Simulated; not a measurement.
# How TlBr (Pm-3m) expands on warming, part 2 of 4

How much does TlBr expand with temperature?

DFT RPBE, scalar-relativistic, plane waves, PAW.

So far. Step 2 (Probe on a coarse mesh): The start is under 3.3 GPa at this level and looks like an insulator or semiconductor on this mesh.

**4. A second relaxation**

The relaxation is run once more from where the first one ended, as the script does after a large change of volume or of the gap, with mesh and occupations reviewed.

File input.yaml:

```yaml
crystal:
  lattice:
    - [4.2054612436, 0.0, 0.0]
    - [0.0, 4.2054612436, 0.0]
    - [0.0, 0.0, 4.2054612436]
  atoms:
    - { symbol: Tl, position: [0.0, 0.0, 0.0] }
    - { symbol: Br, position: [0.5, 0.5, 0.5] }
kpoints:
  mp_grid: { grid: [6, 6, 6] }
hamiltonian:
  xc: rpbe
scf:
  occupations: { method: gaussian, width: 0.02 }
output:
  forces: true
  stress: true
  eigenvalues: true
  write_density: true
  write_potential: true
  elf: true
  volumetric_format: npy
relax:
  adjacent_minimum: "off"
  f_tol: 0.005
  max_steps: 80
  cell: { stress_tol: 0.05 }
```

On the command line:

```console
dft run input.yaml --threads 4 --pin off --max-ram 8192MiB --backend cpu --events-out ev --progress --plain --runs-dir out
```

Numbers of over 12 decimals in the logs are rounded to 6 here.

What it wrote:

```text
[...]
Crystal: 2 atoms, lattice volume = 74.377 Å³
Basis set: ecut = 420 eV, 1419 PW (Γ), exchange–correlation on 60×60×60 points (8 copies of the dense FFT grid, shifted against one another)
Bands: 14, of which v1, the nominal top of the filled ones, is band 10 counted from 1 (9 counted from 0)
Symmetry: 48 space group operations
[...]
k-points: 20 of 216
[...]
SCF iter   1: F=—  HF=-14250.358614 eV  |F-HF|=—  |Δ(HF+E_count)|=         —  Δρ=3.05e-3  dr2=1.36e-2  ethr=1.77e-3  ⟨swp⟩=6.8  Hψ=1655  notcnv=0
[...]
SCF iter   6: F=-14250.356142 eV  HF=-14250.356142 eV  |F-HF|=2.67e-8  |Δ(HF+E_count)|=   3.07e-6  Δρ=5.30e-6  dr2=2.75e-8  ethr=5.00e-10  ⟨swp⟩=8.1  Hψ=2311  notcnv=0
SCF 1 converged in 6 iterations: F = -14250.356142 eV  dr2 = 2.75e-8
[...]
relax step   1: F+E_penalty+E_count = -14250.35614184 eV  Δ(F+E_penalty+E_count) = +0.000e0 eV  max|allowed force component| = 1.578e-30 eV/Å  Δτ_max = 0.0000 Å  P = -0.021 GPa  Ω = 74.377 Å³  (6 SCF iters, dr2 threshold 1.00e-7 eV, accepted)
[...]
SCF iter   5: F=-14250.356142 eV  HF=-14250.356142 eV  |F-HF|=9.09e-12  |Δ(HF+E_count)|=  7.57e-10  Δρ=2.06e-7  dr2=1.79e-11  ethr=1.00e-12  ⟨swp⟩=4.8  Hψ=1490  notcnv=0
SCF 2 converged in 5 iterations: F = -14250.356142 eV  dr2 = 1.79e-11
relax step   2: F+E_penalty+E_count = -14250.35614186 eV  Δ(F+E_penalty+E_count) = -1.725e-8 eV  max|allowed force component| = 6.237e-30 eV/Å  Δτ_max = 0.0000 Å  P = -0.021 GPa  Ω = 74.377 Å³  stress off target by 2.07e-2 GPa  SCF on the basis re-selected at this cell (its energy is not comparable with the rows above)  (5 SCF iters)
[...]
SCF converged after 5 iterations
Free energy (F): -14250.356142 eV
[...]
Internal energy: -14250.356142 eV  (E = F + TS)
E sigma→0 (E₀):  -14250.356142 eV
Fermi energy:    4.481847 eV
[...]
--- Stress (GPa, compression-positive) ---
       -0.020701       0.000000       0.000000
       -0.000000      -0.020701       0.000000
        0.000000       0.000000      -0.020701
  P = ⅓ Tr σ = -0.0207 GPa (-0.207 kbar)
--- Band table (eV; the first three rows and the last of 20) ---
  k-point 0: bands = [... 6 lower, -0.9654, 2.6272, 2.6272, 2.6272, 10.0248, 10.0248, 10.0248, 10.8470]
  k-point 1: bands = [... 6 lower, -1.0587, 2.6859, 2.7063, 2.7063, 8.3979, 9.7965, 9.7965, 11.0235]
  k-point 2: bands = [... 6 lower, -1.2595, 2.8751, 2.8751, 2.9781, 6.5522, 9.3313, 9.3313, 11.5140]
  k-point 19: bands = [... 6 lower, 0.4414, 2.1224, 2.1224, 2.1224, 6.1242, 6.1242, 6.1242, 15.3751]
--- Relaxed structure (1 steps of the walk, 1 accepted, 1 SCFs on fresh bases) ---
[...]
cell:  # Å, volume = 74.3774 Å³
    - [4.2054612436, 0.0, 0.0]
    - [0.0, 4.2054612436, 0.0]
    - [0.0, 0.0, 4.2054612436]
  atoms:
    - { symbol: Tl, position: [0.0, 0.0, 0.0] }
    - { symbol: Br, position: [0.5, 0.5, 0.5] }
```

The job ended after 1.5 s (4 threads of Intel Xeon 6975P-C (Granite Rapids), shared host; peak memory 0.38 GiB; 2.8 s of CPU time).

Little changed from the start: no atom moved by 0.005 Å and no cell edge by 0.1 %.

This step gave:

```
pressure : -0.02070 GPa
```

Valence density in the ac plane at fractional y = 0.000, with atoms of Tl within 0.2 Å of it. It is the smooth field of the valence electrons, not physical close to the nuclei.

Values in e/Å³, 14 rows by 14 columns, each cell a mean:
```
6.6 4.7 2.1 0.8 0.2 0.1 0.0 0.0 0.0 0.1 0.4 1.1 3.1 5.5
3.6 2.7 1.3 0.5 0.2 0.1 0.0 0.0 0.0 0.1 0.2 0.7 1.8 3.1
1.3 1.0 0.5 0.2 0.1 0.0 0.0 0.0 0.0 0.1 0.1 0.3 0.7 1.1
0.4 0.3 0.2 0.1 0.1 0.0 0.0 0.0 0.0 0.0 0.1 0.1 0.2 0.4
0.1 0.1 0.1 0.0 0.0 0.0 0.0 0.0 0.0 0.0 0.0 0.1 0.1 0.1
0.0 0.0 0.0 0.0 0.0 0.0 0.0 0.0 0.0 0.0 0.0 0.0 0.0 0.0
0.0 0.0 0.0 0.0 0.0 0.0 0.0 0.0 0.0 0.0 0.0 0.0 0.0 0.0
0.0 0.0 0.0 0.0 0.0 0.0 0.0 0.0 0.0 0.0 0.0 0.0 0.0 0.0
0.1 0.1 0.0 0.0 0.0 0.0 0.0 0.0 0.0 0.0 0.0 0.0 0.1 0.1
0.2 0.2 0.1 0.1 0.0 0.0 0.0 0.0 0.0 0.0 0.1 0.1 0.2 0.2
0.9 0.7 0.4 0.2 0.1 0.0 0.0 0.0 0.0 0.0 0.1 0.2 0.5 0.8
2.5 1.9 0.9 0.4 0.1 0.0 0.0 0.0 0.0 0.1 0.2 0.5 1.3 2.1
5.6 4.1 1.9 0.7 0.2 0.1 0.0 0.0 0.0 0.1 0.3 1.0 2.7 4.7
8.2 5.6 2.5 0.9 0.2 0.1 0.0 0.0 0.0 0.1 0.4 1.3 3.6 6.6
```
Columns run along a (4.2 Å), rows up along c (4.2 Å). Atoms in or near the plane, at fractional coordinates: Tl at (0.00, 0.00).

Electrostatic potential energy in the ac plane at fractional y = 0.000, with atoms of Tl within 0.2 Å of it. With pseudopotentials it is smooth inside the atoms' cores, unlike the true potential.

Ten even steps from '_' (-41 eV) to '@' (9 eV), each cell a mean:
```
____..++%%@@@@@@@@@@##==____
____--##%%@@@@@@@@@@%%**::__
--==##%%@@@@@@@@@@@@@@%%**==
##%%%%@@@@@@@@@@@@@@@@@@%%##
@@@@@@@@@@@@@@@@@@@@@@@@@@@@
@@@@@@@@@@@@@@@@@@@@@@@@@@@@
@@@@@@@@@@@@@@@@@@@@@@@@@@@@
@@@@@@@@@@@@@@@@@@@@@@@@@@@@
@@@@@@@@@@@@@@@@@@@@@@@@@@@@
%%%%%%@@@@@@@@@@@@@@@@@@%%%%
++**##%%@@@@@@@@@@@@@@%%##++
__..++##%%@@@@@@@@@@%%##--..
____..**%%@@@@@@@@@@%%==____
..____++%%@@@@@@@@@@##--____
```
Columns run along a (4.2 Å; values clipped at the 3rd and 97th percentile), rows up along c (4.2 Å). Atoms in or near the plane, at fractional coordinates: Tl at (0.00, 0.00).

ELF in the ac plane at fractional y = 0.000, with atoms of Tl within 0.2 Å of it. It is the smooth field of the valence electrons, not physical close to the nuclei.

Values, 14 rows by 14 columns, each cell a mean:
```
0.02 0.09 0.35 0.42 0.35 0.20 0.05 0.02 0.08 0.28 0.38 0.43 0.25 0.05
0.19 0.29 0.42 0.40 0.31 0.14 0.04 0.02 0.06 0.22 0.35 0.42 0.39 0.25
0.43 0.43 0.40 0.33 0.21 0.07 0.02 0.02 0.03 0.12 0.26 0.36 0.42 0.43
0.39 0.37 0.32 0.22 0.10 0.03 0.02 0.02 0.02 0.05 0.14 0.26 0.35 0.38
0.29 0.26 0.18 0.09 0.04 0.02 0.02 0.02 0.02 0.03 0.05 0.12 0.22 0.28
0.09 0.08 0.05 0.03 0.02 0.02 0.02 0.02 0.02 0.02 0.02 0.03 0.06 0.08
0.02 0.02 0.02 0.02 0.02 0.02 0.02 0.02 0.02 0.02 0.02 0.02 0.02 0.02
0.05 0.04 0.03 0.02 0.02 0.02 0.02 0.02 0.02 0.02 0.02 0.02 0.04 0.05
0.22 0.18 0.11 0.05 0.03 0.02 0.02 0.02 0.02 0.02 0.03 0.07 0.14 0.20
0.36 0.34 0.28 0.17 0.07 0.03 0.02 0.02 0.02 0.04 0.10 0.21 0.31 0.35
0.43 0.42 0.38 0.30 0.17 0.05 0.02 0.02 0.03 0.09 0.22 0.33 0.40 0.42
0.31 0.38 0.43 0.38 0.28 0.11 0.03 0.02 0.05 0.18 0.32 0.40 0.42 0.35
0.05 0.14 0.38 0.42 0.34 0.18 0.04 0.02 0.08 0.26 0.37 0.43 0.29 0.09
0.15 0.05 0.31 0.43 0.36 0.22 0.05 0.02 0.09 0.29 0.39 0.43 0.19 0.02
```
Columns run along a (4.2 Å), rows up along c (4.2 Å). Atoms in or near the plane, at fractional coordinates: Tl at (0.00, 0.00).

**5. Tight relaxation**

The thresholds are tightened for a last relaxation ahead of the phonons, and where mesh or smearing change with them the cell follows.

input.yaml, the sections that differ from step 4:

```yaml
scf:
  occupations: { method: fixed }
output:
  forces: true
  stress: true
  eigenvalues: true
relax:
  adjacent_minimum: "off"
  f_tol: 0.001
  max_steps: 60
  cell: { stress_tol: 0.01 }
# crystal, kpoints, hamiltonian: as in step 4
```

What it wrote:

```text
[...]
Crystal: 2 atoms, lattice volume = 74.377 Å³
Basis set: ecut = 420 eV, 1419 PW (Γ), exchange–correlation on 60×60×60 points (8 copies of the dense FFT grid, shifted against one another)
Bands: 14, of which v1, the nominal top of the filled ones, is band 10 counted from 1 (9 counted from 0)
Symmetry: 48 space group operations
[...]
k-points: 20 of 216
[...]
k-point 2: bands = [... 6 lower, -1.2473, 2.8879, 2.8879, 2.9932, 6.5689, 9.3511, 9.3511, 11.5280]
  k-point 19: bands = [... 6 lower, 0.4607, 2.1333, 2.1333, 2.1333, 6.1372, 6.1372, 6.1372, 15.4008]
--- Relaxed structure (3 steps of the walk, 3 accepted, 1 SCFs on fresh bases) ---
[...]
cell:  # Å, volume = 74.2578 Å³
    - [4.203205, 0, 0.0]
    - [0, 4.203205, 0]
    - [0.0, 0, 4.203205]
  atoms:
    - { symbol: Tl, position: [0, 0, 0] }
    - { symbol: Br, position: [0.5, 0.5, 0.5] }
[key lines of the parts left out:]
SCF converged after 9 iterations
Free energy (F): -14250.356156 eV
Fermi energy:    3.303696 eV
P = ⅓ Tr σ = -0.0000 GPa (-0.000 kbar)
```

Run time: 1.1 s. Hardware: 4 threads; peak memory 0.41 GiB; 3.4 s of CPU time.

Little changed from the start: no atom moved by 0.005 Å and no cell edge by 0.1 %.

This step gave:

```yaml
pressure: -4.74e-5 GPa
gap_on_the_k_mesh: 2.388 eV
volume_per_atom: 37.13 Å³
```

The residual pressure is -4.7e-5 GPa, small enough for phonons.

**6. A faulty attempt**

This input was changed on purpose, to see how the program answers.

The cell differs from the one that the last finished run ended in (a 4.203 → 4.624 Å, b 4.203 → 4.624 Å, c 4.203 → 4.624 Å).

File input.yaml:

```yaml
crystal:
  lattice:
    - [4.6235258544, 0.0, 0.0]
    - [0.0, 4.6235258544, 0.0]
    - [0.0, 0.0, 4.6235258544]
  atoms:
    - { symbol: Tl, position: [0.0, 0.0, 0.0] }
    - { symbol: Br, position: [0.5, 0.5, 0.5] }
kpoints:
  mp_grid: { grid: [6, 6, 6] }
hamiltonian:
  xc: rpbe
scf:
  occupations: { method: fixed }
  max_iter: 80
output:
  eigenvalues: true
phonons:
  method: dfpt
  qmesh: [2, 2, 2]
  thermal_expansion: {}
```

What it wrote:

```text
The last accepted step is kept in <dir> (removed where the run ends without a failure and the disk answers)
Engine: dft, x86_64-unknown-linux-gnu
Pseudopotentials: kind: paw
Pseudopotential: Tl, paw, valence charge 13, recommended cutoff 420 eV (normal), Tl.paw
Pseudopotential: Br, paw, valence charge 7, recommended cutoff 420 eV (normal), Br.paw
Functional definition: RPBE
  parameter kappa = 0.804
  parameter beta = 0.066725
  exchange = rpbe_x(kappa = kappa, mu = beta*pi^2/3)
  correlation = pbe_c(beta = beta)
Crystal: 2 atoms, lattice volume = 98.837 Å³
Basis set: ecut = 487.2 eV, 2469 PW (Γ), exchange–correlation on 72×72×72 points (8 copies of the dense FFT grid, shifted against one another)
Bands: 14, of which v1, the nominal top of the filled ones, is band 10 counted from 1 (9 counted from 0)
Symmetry: 48 space group operations
Space group: Pm-3m (ITA 221), of the structure as read, at distance tolerance 4.6e-5 Å
k-points: 20 of 216
Non-local potential: Tl, projectors of the file, l = 0: 2, l = 1: 2, l = 2: 2, l = 3: 1
Non-local potential: Br, projectors of the file, l = 0: 2, l = 1: 2, l = 2: 2
PAW form: soft (Blöchl's): semilocal exchange-correlation on the pseudo side does not see the compensation charge
PAW frozen core: Tl, regenerated for the run's functional, and the local potential with it (the file was generated under x = pbe(κ = 0.804, μ = 0.219515), c = pbe(β = 0.066725))
PAW frozen core: Br, regenerated for the run's functional, and the local potential with it (the file was generated under x = pbe(κ = 0.804, μ = 0.219515), c = pbe(β = 0.066725))
PAW one-centre angular grid: Tl, 590 points (default); XC on 64 Gauss nodes
PAW one-centre angular grid: Br, 110 points (default); XC on 64 Gauss nodes
Initial density: superposition of atomic densities (neutral atoms: chi_scale 0, normalization atom), corrected by the library's trained network
Initial wavefunctions: pseudopotential atomic-orbital guess
Functional: x = rpbe, c = pbe(β = 0.066725)
SCF iter   1: F=—  HF=-14250.172760 eV  |F-HF|=—  |Δ(HF+E_count)|=         —  Δρ=2.19e-3  dr2=8.23e-3  ethr=1.77e-3  ⟨swp⟩=4.7  Hψ=1279  notcnv=0  defer=32
preconditioner: auto → Resta (q_TF=auto, 2.090 Å⁻¹)  ε∞=2.9  [insulator: Δε(μ)=2.425 eV  Ē_g=12.264 eV  n_scr=18 (ndim 8)  ℏωp=16.7 eV  f_vac=0.000  ε∞_Penn≈2.9]
SCF iter   2: F=—  HF=-14250.172693 eV  |F-HF|=—  |Δ(HF+E_count)|=   6.72e-5  Δρ=1.10e-3  dr2=1.22e-3  ethr=4.11e-5  ⟨swp⟩=2.6  Hψ=636  notcnv=0  defer=34
SCF iter   3: F=—  HF=-14250.173683 eV  |F-HF|=—  |Δ(HF+E_count)|=   9.90e-4  Δρ=5.45e-4  dr2=3.84e-4  ethr=6.12e-6  ⟨swp⟩=2.5  Hψ=480  notcnv=0  defer=34
[...]
E_hartree    = 541.266762
  E_xc         = -495.459236
  E_vxc        = -243.032943  (∫ρ·V_xc dr)
  E_paw        = -12428.549635  (= ΣΔE_a)
  E_vpaw       = -279.775420  (= ΣTr[D̂ρ^β])
  E_aug_tail   = 0.000022  (compensation charges beyond the density's cutoff)
  E_ewald      = -1190.464524
  E_core_change = 0.039525  (= ΣΔE_core)
  E_smearing   = -0.000000  (= −TS)
  E_closure    = 0.000000  (closes the sum)
  Σ components = -14250.174473   (vs F -14250.174473, Δ=0.00e0)
--- Forces (eV/Å), atoms counted from 1 ---
  atom   1  Tl    -0.00000000    -0.00000000     0.00000000
  atom   2  Br     0.00000000    -0.00000000     0.00000000
  max |Σ_I F_I| component: 8.71e-30 eV/Å
--- Stress (GPa, compression-positive) ---
       -1.799332       0.000000       0.000000
        0.000000      -1.799332       0.000000
        0.000000       0.000000      -1.799332
  P = ⅓ Tr σ = -1.7993 GPa (-17.993 kbar)
--- Band table (eV; the first three rows and the last of 20) ---
  k-point 0: bands = [... 6 lower, -3.3297, 0.8423, 0.8423, 0.8423, 6.4780, 6.4780, 6.4780, 8.6333]
  k-point 1: bands = [... 6 lower, -3.3259, 0.8184, 0.8861, 0.8861, 5.3687, 6.3860, 6.3860, 8.8028]
  k-point 2: bands = [... 6 lower, -3.3226, 0.8391, 0.9777, 0.9777, 4.0558, 6.1913, 6.1913, 9.2985]
  k-point 19: bands = [... 6 lower, -2.5614, 0.5146, 0.5146, 0.5146, 4.0433, 4.0433, 4.0433, 11.4755]
── thermal expansion: 3 new cells, 3 in all ──
thermal expansion: relaxation of cell 2
thermal expansion: relaxation of cell 3
── thermal expansion: 3 new cells, 6 in all ──
thermal expansion: relaxation of cell 4
thermal expansion: relaxation of cell 5
thermal expansion: relaxation of cell 6
── thermal expansion: 3 new cells, 9 in all ──
thermal expansion: relaxation of cell 7
thermal expansion: relaxation of cell 8
thermal expansion: relaxation of cell 9
── thermal expansion: 3 new cells, 12 in all ──
[...]
── thermal expansion: 3 new cells, 15 in all ──
thermal expansion: relaxation of cell 13
thermal expansion: relaxation of cell 14
thermal expansion: relaxation of cell 15
── thermal expansion: 2 new cells, 17 in all ──
thermal expansion: relaxation of cell 16
thermal expansion: lower-state search of cell 16
thermal expansion: phonons of cell 16
WARN: thermal expansion: vibrations_at_or_below_zero in the phonons of 1 cell: 16
this run last wrote the structure of step 1 to <dir>
--- Relaxed structure (1 steps of the walk, 1 accepted, 0 SCFs on fresh bases) ---
  F+E_penalty+E_count = -14250.17447338 eV   max|allowed force component| = 4.585e-30 eV/Å
  atoms:
    - { symbol: Tl, position: [0.0, 0.0, 0.0] }
    - { symbol: Br, position: [0.5, 0.5, 0.5] }
--- Thermal expansion: 17 cells in 6 rounds, 0 GPa ---
  no lower state was reached at cell 16
  not told: vibrations stand at or below zero in cell 16 (1.875 modes a cell, the lowest at -29.6 cm⁻¹): the crystal is at no minimum there, or its k-points are too few: type the crystal that it becomes, another pressure, or a denser kpoints.mp_grid, in a new run
  vibrations_at_or_below_zero in the phonons of 1 cell: 16
Error: vibrations stand at or below zero in cell 16 (1.875 modes a cell, the lowest at -29.6 cm⁻¹): the crystal is at no minimum there, or its k-points are too few: type the crystal that it becomes, another pressure, or a denser kpoints.mp_grid, in a new run
[key lines of the parts left out:]
SCF converged after 9 iterations
Free energy (F): -14250.174473 eV
Fermi energy:    1.084805 eV
```

It took 31 s on 4 threads; peak memory 0.7 GiB.

The run ended with an error after its SCF cycle had converged; no result of it is taken.

The program's message: “vibrations stand at or below zero in cell 16 (1.875 modes a cell, the lowest at -29.6 cm⁻¹): the crystal is at no minimum there, or its k-points are too few: type the crystal that it becomes, another …”

The fault put into the input: a lattice 10 % too large as the start.

[end of part 2 of 4]

[Logs are printed without paths, hosts, clocks, repeated set-up lines and the standing remarks that a program may print on its own settings, such as how far it seeks lower states.]

[Hosts, paths, dates, database ids (printed as entryN), source tags and the programs' standing remarks are cut or masked in the printed files.]

[A step with changed settings may run another functional than the one named; its input shows which.]
